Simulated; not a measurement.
# Pulling apart: 4,4'-bipyridine, between Au (111) faces with adatoms, part 5 of 6

When does the contact break, and what does it conduct before?

The experiment to be reproduced. Break junctions of 4,4'-bipyridine on gold show two conductance states, at 1.6 × 10⁻⁴ and 6 × 10⁻⁴ G0 (Quek et al., Nat. Nanotechnol. (2009), arXiv:0901.1139).

DFT PBE, plane waves, PAW; relaxation of a junction, electrodes held but for their tips (the session's first sound run).

So far, conductance of the junction (G₀): step 3 (the open system, displacement -1.2 Å) 0.0370; step 5 (displacement -0.6 Å) 0.0414; step 7 (displacement 0 Å) 0.0209; step 9 (displacement 0.5 Å) 0.00534.

### Step 11. Transmission between the leads, displacement 1 Å

This step: DFT PBE, plane waves, PAW; transmission of a junction between electrodes.

The transmission is computed for this geometry in the same way.

File input.yaml:

```yaml
crystal:
  lattice:
    - [8.8246926292, 0.0, 0.0]
    - [4.4123463146, 7.6424079975, 0.0]
    - [0.0, 0.0, 26.612271734]
  atoms:
    - { symbol: Au, position: [0.833333333, 0.833333333, 0.0] }
    - { symbol: Au, position: [0.833333333, 0.166666667, 0.0] }
    - { symbol: Au, position: [0.833333333, 0.5, 0.0] }
    - { symbol: Au, position: [0.166666667, 0.833333333, 0.0] }
    - { symbol: Au, position: [0.166666667, 0.166666667, 0.0] }
    - { symbol: Au, position: [0.166666667, 0.5, 0.0] }
    - { symbol: Au, position: [0.5, 0.833333333, 0.0] }
    - { symbol: Au, position: [0.5, 0.166666667, 0.0] }
    - { symbol: Au, position: [0.5, 0.5, 0.0] }
    - { symbol: Au, position: [0.944444444, 0.944444444, 0.090250737] }
    - { symbol: Au, position: [0.944444444, 0.277777778, 0.090250737] }
    - { symbol: Au, position: [0.944444444, 0.611111111, 0.090250737] }
    - { symbol: Au, position: [0.277777778, 0.944444444, 0.090250737] }
    - { symbol: Au, position: [0.277777778, 0.277777778, 0.090250737] }
    - { symbol: Au, position: [0.277777778, 0.611111111, 0.090250737] }
    - { symbol: Au, position: [0.611111111, 0.944444444, 0.090250737] }
    - { symbol: Au, position: [0.611111111, 0.277777778, 0.090250737] }
    - { symbol: Au, position: [0.611111111, 0.611111111, 0.090250737] }
    - { symbol: Au, position: [0.055555556, 0.055555556, 0.180501472] }
    - { symbol: Au, position: [0.055555556, 0.388888889, 0.180501472] }
    - { symbol: Au, position: [0.055555556, 0.722222222, 0.180501472] }
    - { symbol: Au, position: [0.388888889, 0.055555556, 0.180501472] }
    - { symbol: Au, position: [0.388888889, 0.388888889, 0.180501472] }
    - { symbol: Au, position: [0.388888889, 0.722222222, 0.180501472] }
    - { symbol: Au, position: [0.722222222, 0.055555556, 0.180501472] }
    - { symbol: Au, position: [0.722222222, 0.388888889, 0.180501472] }
    - { symbol: Au, position: [0.722222222, 0.722222222, 0.180501472] }
    - { symbol: Au, position: [0.4977177817, 0.5006678051, 0.2634510765] }
    - { symbol: "N", position: [0.4989399675, 0.5004822644, 0.3467806635] }
    - { symbol: C, position: [0.3493139043, 0.5897831649, 0.3734351476] }
    - { symbol: C, position: [0.3444610407, 0.5927681272, 0.4256131256] }
    - { symbol: C, position: [0.4994682596, 0.5001702859, 0.4538143435] }
    - { symbol: C, position: [0.6542093194, 0.4077427009, 0.4254826929] }
    - { symbol: C, position: [0.6488386272, 0.4110329451, 0.3733049436] }
    - { symbol: C, position: [0.4996857088, 0.5000644138, 0.5095103985] }
    - { symbol: C, position: [0.6498129409, 0.4619897387, 0.537556943] }
    - { symbol: C, position: [0.6435422816, 0.4635378314, 0.5899509863] }
    - { symbol: "N", position: [0.4999982951, 0.5000579683, 0.6165836006] }
    - { symbol: C, position: [0.3563034271, 0.5365573028, 0.590031634] }
    - { symbol: C, position: [0.3497344376, 0.5380999195, 0.5376422594] }
    - { symbol: H, position: [0.2295351233, 0.6618252611, 0.3515430343] }
    - { symbol: H, position: [0.2183283539, 0.670783024, 0.4440186583] }
    - { symbol: H, position: [0.7805297612, 0.3296411317, 0.4437835163] }
    - { symbol: H, position: [0.7683884121, 0.3391567714, 0.3513063163] }
    - { symbol: H, position: [0.7713999887, 0.4340267879, 0.5191288168] }
    - { symbol: H, position: [0.7598620977, 0.4344406044, 0.6117918312] }
    - { symbol: H, position: [0.2401112814, 0.5656656046, 0.6119394304] }
    - { symbol: H, position: [0.2280399433, 0.5660599685, 0.5192836882] }
    - { symbol: Au, position: [0.5000342679, 0.499880967, 0.7375484071] }
    - { symbol: Au, position: [0.277777778, 0.277777778, 0.819498528] }
    - { symbol: Au, position: [0.277777778, 0.611111111, 0.819498528] }
    - { symbol: Au, position: [0.277777778, 0.944444444, 0.819498528] }
    - { symbol: Au, position: [0.611111111, 0.277777778, 0.819498528] }
    - { symbol: Au, position: [0.611111111, 0.611111111, 0.819498528] }
    - { symbol: Au, position: [0.611111111, 0.944444444, 0.819498528] }
    - { symbol: Au, position: [0.944444444, 0.277777778, 0.819498528] }
    - { symbol: Au, position: [0.944444444, 0.611111111, 0.819498528] }
    - { symbol: Au, position: [0.944444444, 0.944444444, 0.819498528] }
    - { symbol: Au, position: [0.388888889, 0.388888889, 0.909749263] }
    - { symbol: Au, position: [0.388888889, 0.722222222, 0.909749263] }
    - { symbol: Au, position: [0.388888889, 0.055555556, 0.909749263] }
    - { symbol: Au, position: [0.722222222, 0.388888889, 0.909749263] }
    - { symbol: Au, position: [0.722222222, 0.722222222, 0.909749263] }
    - { symbol: Au, position: [0.722222222, 0.055555556, 0.909749263] }
    - { symbol: Au, position: [0.055555556, 0.388888889, 0.909749263] }
    - { symbol: Au, position: [0.055555556, 0.722222222, 0.909749263] }
    - { symbol: Au, position: [0.055555556, 0.055555556, 0.909749263] }
kpoints:
  mp_grid: { grid: [4, 4, 1] }
scf:
  occupations: { method: fermi_dirac, width: 0.1 }
hamiltonian:
  xc: pbe
output:
  transmission:
    leads: [[58, 8]]
    e_range: [-0.42, 0.42]
    de: 0.035
    kmesh: [4, 4]
  write_potential: true
  write_density: true
  volumetric_format: npy
```

On the command line:

```bash
> dft run input.yaml --threads 16 --pin off --max-ram 61440MiB --backend cuda --events-out ev --progress --plain --runs-dir out --max-vram 78GiB
```

Numbers of over 12 decimals in the logs are rounded to 6 here.

Log:

```text
[...]
Crystal: 67 atoms, lattice volume = 1794.782 Å³
Basis set: ecut = 420 eV, 35099 PW (Γ)
Bands: 571, of which v1, the nominal top of the filled ones, is band 476 counted from 1 (475 counted from 0)
Symmetry: 1 space group operations
[...]
k-points: 10 of 16 (time reversal used)
[...]
transmission: 351 of 390 steps passed
[...]
SCF converged after 13 iterations
[...]
--- Transmission ---
  basis      : 595 plane waves across, 39 finite elements along
  points     : 10, standing for a mesh of 4 x 4
  on the GPU : 10 of these points
[...]
filled         : 46.1 meV under the level at which it is neutral
    channels       : 7.687500e0 a spin
[...]
junction   : crystal 0 to crystal 0, 0.50 to 24.71 Å
    transmission   : 3.224651e-4 a spin
[...]
resistance     : 2.4518e1 Ω µm² beyond half of each lead's own
```

The job ended after 3 min (1 × NVIDIA GB200 with 16 threads of Arm Neoverse V2, shared host; peak memory 9.7 GiB).

The conductance is 3.5e-4 G₀. The conductance is 0.066 times that of the last run that gave one. The lead's Hamiltonian steps by 38.3 meV, which the program calls too much for a lead. The largest term of the program's error estimate is 129 %, from band edges of the leads and from resonances.

### Step 12. Relaxation of the scattering region, displacement 1.6 Å

This step: DFT PBE, plane waves, PAW; relaxation of a junction, electrodes held but for their tips.

The electrodes are moved to a displacement of 1.6 Å, starting from the last relaxed geometry, with the added length put in thirds behind each tip atom and into one gap between the tips; the free atoms then relax.

The cell differs from the one that the last finished run ended in (c 26.612 → 27.212 Å).

File input.yaml:

```yaml
crystal:
  lattice:
    - [8.8246926292, 0.0, 0.0]
    - [4.4123463146, 7.6424079975, 0.0]
    - [0.0, 0.0, 27.212271734]
  atoms:
    - { symbol: Au, position: [0.833333333, 0.833333333, 0.0] }
    - { symbol: Au, position: [0.833333333, 0.166666667, 0.0] }
    - { symbol: Au, position: [0.833333333, 0.5, 0.0] }
    - { symbol: Au, position: [0.166666667, 0.833333333, 0.0] }
    - { symbol: Au, position: [0.166666667, 0.166666667, 0.0] }
    - { symbol: Au, position: [0.166666667, 0.5, 0.0] }
    - { symbol: Au, position: [0.5, 0.833333333, 0.0] }
    - { symbol: Au, position: [0.5, 0.166666667, 0.0] }
    - { symbol: Au, position: [0.5, 0.5, 0.0] }
    - { symbol: Au, position: [0.944444444, 0.944444444, 0.08826081] }
    - { symbol: Au, position: [0.944444444, 0.277777778, 0.08826081] }
    - { symbol: Au, position: [0.944444444, 0.611111111, 0.08826081] }
    - { symbol: Au, position: [0.277777778, 0.944444444, 0.08826081] }
    - { symbol: Au, position: [0.277777778, 0.277777778, 0.08826081] }
    - { symbol: Au, position: [0.277777778, 0.611111111, 0.08826081] }
    - { symbol: Au, position: [0.611111111, 0.944444444, 0.08826081] }
    - { symbol: Au, position: [0.611111111, 0.277777778, 0.08826081] }
    - { symbol: Au, position: [0.611111111, 0.611111111, 0.08826081] }
    - { symbol: Au, position: [0.055555556, 0.055555556, 0.176521617] }
    - { symbol: Au, position: [0.055555556, 0.388888889, 0.176521617] }
    - { symbol: Au, position: [0.055555556, 0.722222222, 0.176521617] }
    - { symbol: Au, position: [0.388888889, 0.055555556, 0.176521617] }
    - { symbol: Au, position: [0.388888889, 0.388888889, 0.176521617] }
    - { symbol: Au, position: [0.388888889, 0.722222222, 0.176521617] }
    - { symbol: Au, position: [0.722222222, 0.055555556, 0.176521617] }
    - { symbol: Au, position: [0.722222222, 0.388888889, 0.176521617] }
    - { symbol: Au, position: [0.722222222, 0.722222222, 0.176521617] }
    - { symbol: Au, position: [0.497717782, 0.500667805, 0.264991902] }
    - { symbol: "N", position: [0.498939967, 0.500482264, 0.346484165] }
    - { symbol: C, position: [0.349313904, 0.589783165, 0.372550948] }
    - { symbol: C, position: [0.344461041, 0.592768127, 0.42357846] }
    - { symbol: C, position: [0.49946826, 0.500170286, 0.451157873] }
    - { symbol: C, position: [0.654209319, 0.407742701, 0.423450903] }
    - { symbol: C, position: [0.648838627, 0.411032945, 0.372423615] }
    - { symbol: C, position: [0.499685709, 0.500064414, 0.505625892] }
    - { symbol: C, position: [0.649812941, 0.461989739, 0.533054042] }
    - { symbol: C, position: [0.643542282, 0.463537831, 0.584292856] }
    - { symbol: "N", position: [0.499998295, 0.500057968, 0.610338251] }
    - { symbol: C, position: [0.356303427, 0.536557303, 0.584371725] }
    - { symbol: C, position: [0.349734438, 0.538099919, 0.533137477] }
    - { symbol: H, position: [0.229535123, 0.661825261, 0.351141531] }
    - { symbol: H, position: [0.218328354, 0.670783024, 0.441578171] }
    - { symbol: H, position: [0.780529761, 0.329641132, 0.441348214] }
    - { symbol: H, position: [0.768388412, 0.339156771, 0.350910032] }
    - { symbol: H, position: [0.771399989, 0.434026788, 0.515032235] }
    - { symbol: H, position: [0.759862098, 0.434440604, 0.605652134] }
    - { symbol: H, position: [0.240111281, 0.565665605, 0.605796479] }
    - { symbol: H, position: [0.228039943, 0.566059969, 0.515183692] }
    - { symbol: Au, position: [0.500034268, 0.499880967, 0.735985544] }
    - { symbol: Au, position: [0.277777778, 0.277777778, 0.823478383] }
    - { symbol: Au, position: [0.277777778, 0.611111111, 0.823478383] }
    - { symbol: Au, position: [0.277777778, 0.944444444, 0.823478383] }
    - { symbol: Au, position: [0.611111111, 0.277777778, 0.823478383] }
    - { symbol: Au, position: [0.611111111, 0.611111111, 0.823478383] }
    - { symbol: Au, position: [0.611111111, 0.944444444, 0.823478383] }
    - { symbol: Au, position: [0.944444444, 0.277777778, 0.823478383] }
    - { symbol: Au, position: [0.944444444, 0.611111111, 0.823478383] }
    - { symbol: Au, position: [0.944444444, 0.944444444, 0.823478383] }
    - { symbol: Au, position: [0.388888889, 0.388888889, 0.91173919] }
    - { symbol: Au, position: [0.388888889, 0.722222222, 0.91173919] }
    - { symbol: Au, position: [0.388888889, 0.055555556, 0.91173919] }
    - { symbol: Au, position: [0.722222222, 0.388888889, 0.91173919] }
    - { symbol: Au, position: [0.722222222, 0.722222222, 0.91173919] }
    - { symbol: Au, position: [0.722222222, 0.055555556, 0.91173919] }
    - { symbol: Au, position: [0.055555556, 0.388888889, 0.91173919] }
    - { symbol: Au, position: [0.055555556, 0.722222222, 0.91173919] }
    - { symbol: Au, position: [0.055555556, 0.055555556, 0.91173919] }
kpoints:
  mp_grid: { grid: [2, 2, 1] }
scf:
  occupations: { method: fermi_dirac, width: 0.1 }
hamiltonian:
  xc: pbe
relax:
  constraints:
    - { sites: [0, 1, 2, 3, 4, 5, 6, 7, 8, 9, 10, 11, 12, 13, 14, 15, 16, 17, 18, 19, 20, 21, 22, 23, 24, 25, 26, 49, 50, 51, 52, 53, 54, 55, 56, 57, 58, 59, 60, 61, 62, 63, 64, 65, 66] }
  f_tol: 0.05
  max_steps: 45
```

Log:

```text
[...]
Crystal: 67 atoms, lattice volume = 1835.247 Å³
Basis set: ecut = 420 eV, 35869 PW (Γ), exchange–correlation on 120×120×384 points (8 copies of the dense FFT grid, shifted against one another)
Bands: 571, of which v1, the nominal top of the filled ones, is band 476 counted from 1 (475 counted from 0)
Symmetry: 1 space group operations
[...]
k-points: 4
[...]
- { symbol: H, position: [0.779749, 0.324959, 0.431313] }
    - { symbol: H, position: [0.767583, 0.334779, 0.340649] }
    - { symbol: H, position: [0.770081, 0.438900, 0.504063] }
    - { symbol: H, position: [0.758815, 0.438793, 0.594877] }
    - { symbol: H, position: [0.241957, 0.560825, 0.595077] }
    - { symbol: H, position: [0.229820, 0.561117, 0.504275] }
[...]
- { symbol: Au, position: [0.722222222, 0.055555556, 0.911739] }
    - { symbol: Au, position: [0.055556, 0.388889, 0.911739] }
    - { symbol: Au, position: [0.055556, 0.722222, 0.911739] }
    - { symbol: Au, position: [0.055556, 0.055555556, 0.911739] }
[key lines of the parts left out:]
SCF converged after 7 iterations
```

Wall time 11 s (1 × NVIDIA GB200 with 16 threads); peak memory 1.7 GiB.

The largest force component on a free atom ends at 0.028 eV/Å, under the limit of 0.05. 

### Step 13. Side by side

Times are for 1 × NVIDIA GB200 with 16 threads of Arm Neoverse V2, shared host. The runs compared:

| no. | displacement (Å) | energy at zero smearing less the lowest (eV) | time | memory (GiB) |
| --- | --- | --- | --- | --- |
| 1 | -1.2 | 0.3184 | 39 s | 1.7 |
| 2 | -0.6 | 0.07468 | 13 s | 1.7 |
| 3 | 0 | 0 | 13 s | 1.7 |
| 4 | 0.5 | 0.2463 | 6.8 s | 1.7 |
| 5 | 1 | 0.5039 | 10 s | 1.7 |
| 6 | 1.6 | 0.5925 | 11 s | 1.7 |

(Part 5 of 6 ends here.)

[Logs are printed without paths, hosts, clocks, repeated set-up lines and the standing remarks that a program may print on its own settings, such as how far it seeks lower states.]

[Hosts, paths, dates, database ids (printed as entryN), source tags and the programs' standing remarks are cut or masked in the printed files.]
